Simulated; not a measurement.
# Fermi-contact shifts in KVF3

How far does V shift the 19F and 39K resonances of KVF3 at 320 K?

Main program and level: unnamed code; DFT, PBEsol+U, plane-wave PAW, default files (PAW set soft_2), collinear spin, scalar-relativistic.

## 1. Set-up

The structure is cubic, space group Pm-3m (No. 221). The conventional cell has a = 4.131 Å, b = 4.131 Å, c = 4.131 Å, α = 90.00°, β = 90.00°, γ = 90.00°. Nearest to V lie 6 F at 2.07 Å. Nearest to K lie 12 F at 2.92 Å. F has 2 V at 2.07 Å and 4 K at 2.92 Å nearest. Nearest to F lie 2 V at 2.07 Å and 4 K at 2.92 Å. Farther neighbours and most contacts between anions are not listed.

The cell is an entry of the Crystallography Open Database; it need not be the form that is stable at ambient conditions. The run's cell holds 10 atoms, a multiple of the primitive cell, so that one ion can be reversed against another. The atoms were relaxed beforehand at this level of theory at fixed cell, with all moments parallel.

## 2. The ferromagnetic state

The hyperfine field is read from the state with all V moments parallel, which stands for the saturated paramagnet. A Hubbard U holds the open shell closer to the ion than the plain functional does, which changes how much spin reaches the ligands.

The input, input.yaml:

```yaml
crystal:
  lattice:
    - [8.262, 0.0, 0.0]
    - [0.0, 4.131, 0.0]
    - [0.0, 0.0, 4.131]
  atoms:
    - { symbol: V, position: [0.25, 0.5, 0.5], spin: 3.0 }
    - { symbol: V, position: [0.75, 0.5, 0.5], spin: 3.0 }
    - { symbol: K, position: [0.0, 0.0, 0.0] }
    - { symbol: K, position: [0.5, 0.0, 0.0] }
    - { symbol: F, position: [0.25, 0.0, 0.5] }
    - { symbol: F, position: [0.75, 0.0, 0.5] }
    - { symbol: F, position: [0.0, 0.5, 0.5] }
    - { symbol: F, position: [0.5, 0.5, 0.5] }
    - { symbol: F, position: [0.25, 0.5, 0.0] }
    - { symbol: F, position: [0.75, 0.5, 0.0] }
magnetization:
  spin_polarized: true
kpoints:
  mp_grid: { grid: [3, 6, 6] }
scf:
  lower_state_search: "off"
  occupations: { method: fermi_dirac, width: 0.02 }
hamiltonian:
  xc: pbesol
  hubbard: [{ species: V, l: d, u_eff: 3.25 }]
output:
  efg:
    contact_densities: true
    quadrupole_moments_barn: { V: -0.052, K: 0.0603 }
  forces: false
  write_density: true
  write_potential: true
  elf: true
  volumetric_format: npy
```

Launch:

```console
> dft run input.yaml --threads 4 --pin off --max-ram 8192MiB --backend cpu --events-out ev --progress --plain --runs-dir out
```

Numbers of over 12 decimals in the logs are rounded to 6 here.

Log:

```text
[a pick of lines, long numbers rounded; other set-up, energy and force rows are left out]
Functional definition: PBEsol
Crystal: 10 atoms, lattice volume = 140.992 Å³
Basis set: ecut = 420 eV, 2763 PW (Γ)
Symmetry: 32 space group operations
Magnetic group: BNS 221.92 (UNI 1594), of the structure as read, at distance tolerance 5.2e-5 Å
k-points: 20 of 108
Functional: x = pbesol(κ = 0.804, μ = 0.123457), c = pbesol(β = 0.046)
SCF iter   1: F=—  HF=-13629.818014 eV  |F-HF|=—  |Δ(HF+E_count)|=         —  Δρ=1.91e-1 (↑1.91e-1 ↓1.18e-1)  dr2=1.30e2  dr2_m=2.70e0  M=6.357 μB ∫|m|=7.867 μB  β_m=0.30  ethr=3.10e-3  ⟨swp⟩=7.3  Hψ=8624  notcnv=0  defer=8
preconditioner: auto → Kerker (q_TF=auto, 2.513 Å⁻¹)  [metal: Δε(μ)=0.022 eV  Ē_g=12.114 eV  σ=0.020 eV  W_gap=0.26  n_scr=38 (ndim 8)  ℏωp=25.4 eV  f_vac=0.000  D(μ)=13.51/eV (n_scr^D=174)]
SCF iter   2: F=—  HF=-13611.356083 eV  |F-HF|=—  |Δ(HF+E_count)|=    1.85e1  Δρ=4.19e-2 (↑4.19e-2 ↓2.46e-2)  dr2=5.44e0  dr2_m=3.98e-1  M=6.000 μB ∫|m|=6.453 μB  β_m=0.30  ethr=3.10e-3  ⟨swp⟩=4.0  Hψ=5957  notcnv=0  defer=207
SCF iter   3: F=—  HF=-13611.711956 eV  |F-HF|=—  |Δ(HF+E_count)|=   3.56e-1  Δρ=3.04e-2 (↑3.04e-2 ↓1.75e-2)  dr2=2.44e0  dr2_m=2.45e-1  M=6.000 μB ∫|m|=6.316 μB  β_m=0.30  ethr=3.10e-3  ⟨swp⟩=2.5  Hψ=3020  notcnv=0  defer=213
SCF iter   4: F=—  HF=-13612.146440 eV  |F-HF|=—  |Δ(HF+E_count)|=   4.34e-1  Δρ=2.30e-2 (↑2.30e-2 ↓1.36e-2)  dr2=1.44e0  dr2_m=1.43e-1  M=6.000 μB ∫|m|=6.246 μB  β_m=0.65  ethr=2.84e-3  ⟨swp⟩=2.4  Hψ=2627  notcnv=0  defer=242
SCF iter   5: F=—  HF=-13612.640138 eV  |F-HF|=—  |Δ(HF+E_count)|=   4.94e-1  Δρ=4.59e-3 (↑3.94e-3 ↓4.59e-3)  dr2=9.90e-2  dr2_m=2.04e-3  M=6.000 μB ∫|m|=6.110 μB  β_m=0.74  ethr=1.68e-3  ⟨swp⟩=3.9  Hψ=4282  notcnv=0  defer=241
SCF iter   6: F=—  HF=-13612.643949 eV  |F-HF|=—  |Δ(HF+E_count)|=   3.81e-3  Δρ=3.09e-3 (↑3.09e-3 ↓2.43e-3)  dr2=4.07e-2  dr2_m=4.56e-4  M=6.000 μB ∫|m|=6.103 μB  β_m=0.80  ethr=1.15e-4  ⟨swp⟩=3.2  Hψ=3620  notcnv=0  defer=210
SCF iter   7: F=—  HF=-13612.643064 eV  |F-HF|=—  |Δ(HF+E_count)|=   8.85e-4  Δρ=7.64e-4 (↑7.64e-4 ↓6.45e-4)  dr2=4.33e-3  dr2_m=6.12e-5  M=6.000 μB ∫|m|=6.103 μB  β_m=0.90  ethr=4.74e-5  ⟨swp⟩=3.5  Hψ=3819  notcnv=0  defer=211
SCF iter   8: F=—  HF=-13612.643801 eV  |F-HF|=—  |Δ(HF+E_count)|=   7.37e-4  Δρ=3.57e-4 (↑3.57e-4 ↓1.94e-4)  dr2=3.74e-4  dr2_m=2.44e-5  M=6.000 μB ∫|m|=6.102 μB  β_m=0.95  ethr=5.03e-6  ⟨swp⟩=2.7  Hψ=3882  notcnv=0  defer=211
SCF iter   9: F=—  HF=-13612.643824 eV  |F-HF|=—  |Δ(HF+E_count)|=   2.27e-5  Δρ=1.34e-4 (↑1.34e-4 ↓7.44e-5)  dr2=6.40e-5  dr2_m=3.47e-6  M=6.000 μB ∫|m|=6.103 μB  β_m=0.92  ethr=4.35e-7  ⟨swp⟩=2.0  Hψ=3996  notcnv=0  defer=211
SCF iter  10: F=—  HF=-13612.643817 eV  |F-HF|=—  |Δ(HF+E_count)|=   6.33e-6  Δρ=4.29e-5 (↑3.84e-5 ↓4.29e-5)  dr2=1.70e-5  dr2_m=2.38e-8  M=6.000 μB ∫|m|=6.103 μB  β_m=0.96  ethr=7.44e-8  ⟨swp⟩=2.0  Hψ=3732  notcnv=0  defer=213
SCF iter  11: F=—  HF=-13612.643818 eV  |F-HF|=—  |Δ(HF+E_count)|=   9.17e-7  Δρ=1.57e-5 (↑1.57e-5 ↓1.43e-5)  dr2=2.85e-6  dr2_m=1.25e-8  M=6.000 μB ∫|m|=6.103 μB  β_m=0.98  ethr=1.98e-8  ⟨swp⟩=2.6  Hψ=3556  notcnv=0  defer=213
SCF iter  12: F=—  HF=-13612.643819 eV  |F-HF|=—  |Δ(HF+E_count)|=   1.10e-6  Δρ=6.49e-6 (↑6.49e-6 ↓5.20e-6)  dr2=1.40e-7  dr2_m=7.60e-9  M=6.000 μB ∫|m|=6.103 μB  β_m=0.99  ethr=3.32e-9  ⟨swp⟩=2.1  Hψ=3222  notcnv=0  defer=213
SCF iter  13: F=-13612.643820 eV  HF=-13612.643820 eV  |F-HF|=2.99e-8  |Δ(HF+E_count)|=   4.00e-7  Δρ=1.79e-6 (↑1.79e-6 ↓1.61e-6)  dr2=1.10e-8  dr2_m=5.64e-10  M=6.000 μB ∫|m|=6.103 μB  ethr=1.16e-10  ⟨swp⟩=10.7  Hψ=7936  notcnv=0
SCF 1 converged in 13 iterations: F = -13612.643820 eV  dr2 = 1.10e-8
SCF converged after 13 iterations
Magnetization: 6.0000 μB (46.0000 up, 40.0000 down)
Absolute magnetization: 6.1093 μB (∫|ρ↑−ρ↓|, with the PAW one-centre terms)
Per-site moments (μB) at R_I (Å): [(2.226663, 0.85201875), (2.226663, 0.85201875), (0.00370466, 1.204936), (0.00370466, 1.204936), (0.021159, 0.85201875), (0.021159, 0.85201875), (0.021158, 0.85201875), (0.021158, 0.85201875), (0.021159, 0.85201875), (0.021159, 0.85201875)]
Free energy (F): -13612.643820 eV
Fermi energy:    8.612999 eV
--- PAW observables at the nuclei: V_zz in 10²¹ V/m², potentials from the cell's mean, atoms counted from 1 ---
  atom   1  V  V_zz =    +0.000032   η = 0.0000   by run symmetry: allowed   C_q = -0.0000 MHz
            electrostatic potential = -2689.109847 V   contact ρ = 65823.126196 e/Å³   contact ρ_s (e/Å³): all electrons -2.989934, valence +1.519700
  atom   2  V  V_zz =    +0.000032   η = 0.0000   by run symmetry: allowed   C_q = -0.0000 MHz
            electrostatic potential = -2689.109847 V   contact ρ = 65823.126196 e/Å³   contact ρ_s (e/Å³): all electrons -2.989934, valence +1.519700
  atom   3  K  V_zz =    -0.000007   η = 0.0000   by run symmetry: allowed   C_q = -0.0000 MHz
            electrostatic potential = -2065.848807 V   contact ρ = 34664.819534 e/Å³   contact ρ_s (e/Å³): all electrons -0.001145, valence +0.000533
  atom   4  K  V_zz =    -0.000007   η = 0.0000   by run symmetry: allowed   C_q = -0.0000 MHz
            electrostatic potential = -2065.848807 V   contact ρ = 34664.819534 e/Å³   contact ρ_s (e/Å³): all electrons -0.001145, valence +0.000533
  atom   5  F  V_zz =    +7.464400   η = 0.0000   by run symmetry: allowed
            electrostatic potential = -737.016638 V   contact ρ = 3108.334685 e/Å³   contact ρ_s (e/Å³): all electrons -0.125874, valence -0.092931
  atom   6  F  V_zz =    +7.464400   η = 0.0000   by run symmetry: allowed
            electrostatic potential = -737.016638 V   contact ρ = 3108.334685 e/Å³   contact ρ_s (e/Å³): all electrons -0.125874, valence -0.092931
  atom   7  F  V_zz =    +7.464401   η = 0.0000   by run symmetry: allowed
            electrostatic potential = -737.016920 V   contact ρ = 3108.334715 e/Å³   contact ρ_s (e/Å³): all electrons -0.125873, valence -0.092931
  atom   8  F  V_zz =    +7.464401   η = 0.0000   by run symmetry: allowed
            electrostatic potential = -737.016920 V   contact ρ = 3108.334715 e/Å³   contact ρ_s (e/Å³): all electrons -0.125873, valence -0.092931
  atom   9  F  V_zz =    +7.464400   η = 0.0000   by run symmetry: allowed
            electrostatic potential = -737.016638 V   contact ρ = 3108.334685 e/Å³   contact ρ_s (e/Å³): all electrons -0.125874, valence -0.092931
  atom  10  F  V_zz =    +7.464400   η = 0.0000   by run symmetry: allowed
            electrostatic potential = -737.016638 V   contact ρ = 3108.334685 e/Å³   contact ρ_s (e/Å³): all electrons -0.125874, valence -0.092931
--- Band table (eV; the first three rows and the last of 40) ---
  k-point 0 ↑: bands = ["-56.3179", "-56.3172", "-30.3897", "-30.3594", "-30.3594", "-30.3594", "-30.3588", "-30.3588", "-22.6268", "-22.6101", "-16.7921", "-16.6695", "-16.3287", "-16.3287", "-16.3246", "-16.3233", "-6.1875", "-6.1778", "-6.1778", "-6.1778", "-6.1494", "-6.1494", "0.4559", "1.0043", "1.0044", "1.0044", "1.1375", "1.1375", "1.6637", "1.7387", "1.7387", "2.1747", "2.3725", "2.3725", "2.3725", "2.4402", "2.4402", "2.5836", "2.5836", "2.5836", "6.0520", "6.0520", "6.0520", "6.1041", "6.9526", "6.9526", "9.6662", "10.6224", "10.6224", "10.6543", "11.2062", "12.3729", "12.9381", "12.9381", "13.4560", "13.7828"]
  k-point 1 ↑: bands = ["-56.3178", "-56.3172", "-30.3894", "-30.3669", "-30.3662", "-30.3592", "-30.3592", "-30.3586", "-22.6226", "-22.6085", "-16.7601", "-16.6270", "-16.3282", "-16.3277", "-16.3259", "-16.3237", "-6.2016", "-6.1803", "-6.1735", "-6.1707", "-6.1707", "-6.1400", "0.3750", "0.8751", "1.0245", "1.0246", "1.0670", "1.1180", "1.1756", "1.7037", "1.9674", "2.2316", "2.2316", "2.2567", "2.3061", "2.3153", "2.3217", "2.4763", "2.5225", "2.5225", "6.0649", "6.2945", "6.2945", "6.3344", "6.9544", "7.0774", "10.0853", "10.6314", "10.7994", "10.9439", "11.5188", "12.6770", "13.1364", "13.1746", "13.4672", "14.0075"]
  k-point 2 ↑: bands = ["-56.3175", "-56.3170", "-30.3890", "-30.3820", "-30.3813", "-30.3589", "-30.3589", "-30.3583", "-22.6143", "-22.6056", "-16.6988", "-16.5377", "-16.3312", "-16.3268", "-16.3256", "-16.3255", "-6.2296", "-6.2206", "-6.1852", "-6.1566", "-6.1566", "-6.1209", "0.1485", "0.6009", "0.6405", "0.9486", "1.0859", "1.0859", "1.2970", "1.6340", "1.8517", "1.8847", "1.9116", "1.9116", "2.0730", "2.1623", "2.2232", "2.4627", "2.4627", "2.8043", "6.0910", "6.7415", "6.7415", "6.7596", "6.9582", "7.3472", "10.6472", "10.8532", "10.8868", "11.7405", "12.2928", "13.4843", "13.5336", "13.5485", "13.5576", "14.5371"]
  k-point 19 ↓: bands = ["-53.6848", "-53.6847", "-27.8072", "-27.8072", "-27.8068", "-27.8068", "-27.7948", "-27.7713", "-22.5908", "-22.5888", "-16.3919", "-16.2974", "-16.2594", "-16.2594", "-16.2533", "-16.2533", "-6.2872", "-6.2872", "-6.2558", "-6.2556", "-6.2556", "-6.1586", "0.0062", "0.1858", "1.0788", "1.0821", "1.1386", "1.1646", "1.3125", "1.4066", "1.4868", "1.4868", "1.7384", "1.7384", "2.5457", "2.5457", "2.8671", "2.8671", "2.9777", "2.9858", "12.6568", "12.6568", "12.7207", "12.8831", "12.8831", "13.0352", "13.1019", "13.2708", "13.7983", "13.7983", "13.9573", "13.9622", "14.1051", "14.1078", "14.5074", "14.5074"]
Occupation matrices written to <dir>
```

Wall time 8 s (4 threads of Arm Neoverse V2, shared host); peak memory 0.8 GiB.

The cell holds 6.00 μB on 2 V, so S = 1.50. The contact field is B = (2μ₀/3) μB ρ_s, 7.769 T for 1 e/Å³, and A_iso = γB/(2πS) sums over all ions. The valence part leaves out the polarisation of the shells that the files keep in the core (H has none; for Li and Na most or all inner electrons count as valence):

| site | atom | atoms in cell | links to V | field (T) | valence part (T) | A_iso (MHz) |
| --- | --- | --- | --- | --- | --- | --- |
| F | 5 | 6 | bonded to 2 V at 2.07 Å | -0.978 | -0.722 | -26.1 |
| K | 3 | 2 | 8 V through links of 90° (24) | -0.00889 | 0.00414 | -0.0118 |

Spin density in the ac plane at fractional y = 0.500, with atoms of V and F within 0.2 Å of it.

Ten even steps from '_' (0.0 e/Å³) to '@' (2.9 e/Å³), each cell a mean:
```
______________________________________________
______________________________________________
______________________________________________
________........________________......________
________::****::________________==##==..______
________::%%%%::________________++@@++________
________..----::______________..------..______
______________________________________________
______________________________________________
______________________________________________
______________________________________________
```
Columns run along a (8.3 Å), rows up along c (4.1 Å). Atoms in or near the plane, at fractional coordinates: V at (0.25, 0.50), V at (0.75, 0.50), F at (0.00, 0.50), F at (0.50, 0.50), F at (0.25, 0.00), F at (0.75, 0.00).

(Continued in part 2 of 2.)

[Logs are printed without paths, hosts, clocks, repeated set-up lines and the standing remarks that a program may print on its own settings, such as how far it seeks lower states.]

[Hosts, paths, dates, database ids (printed as entryN), source tags and the programs' standing remarks are cut or masked in the printed files.]
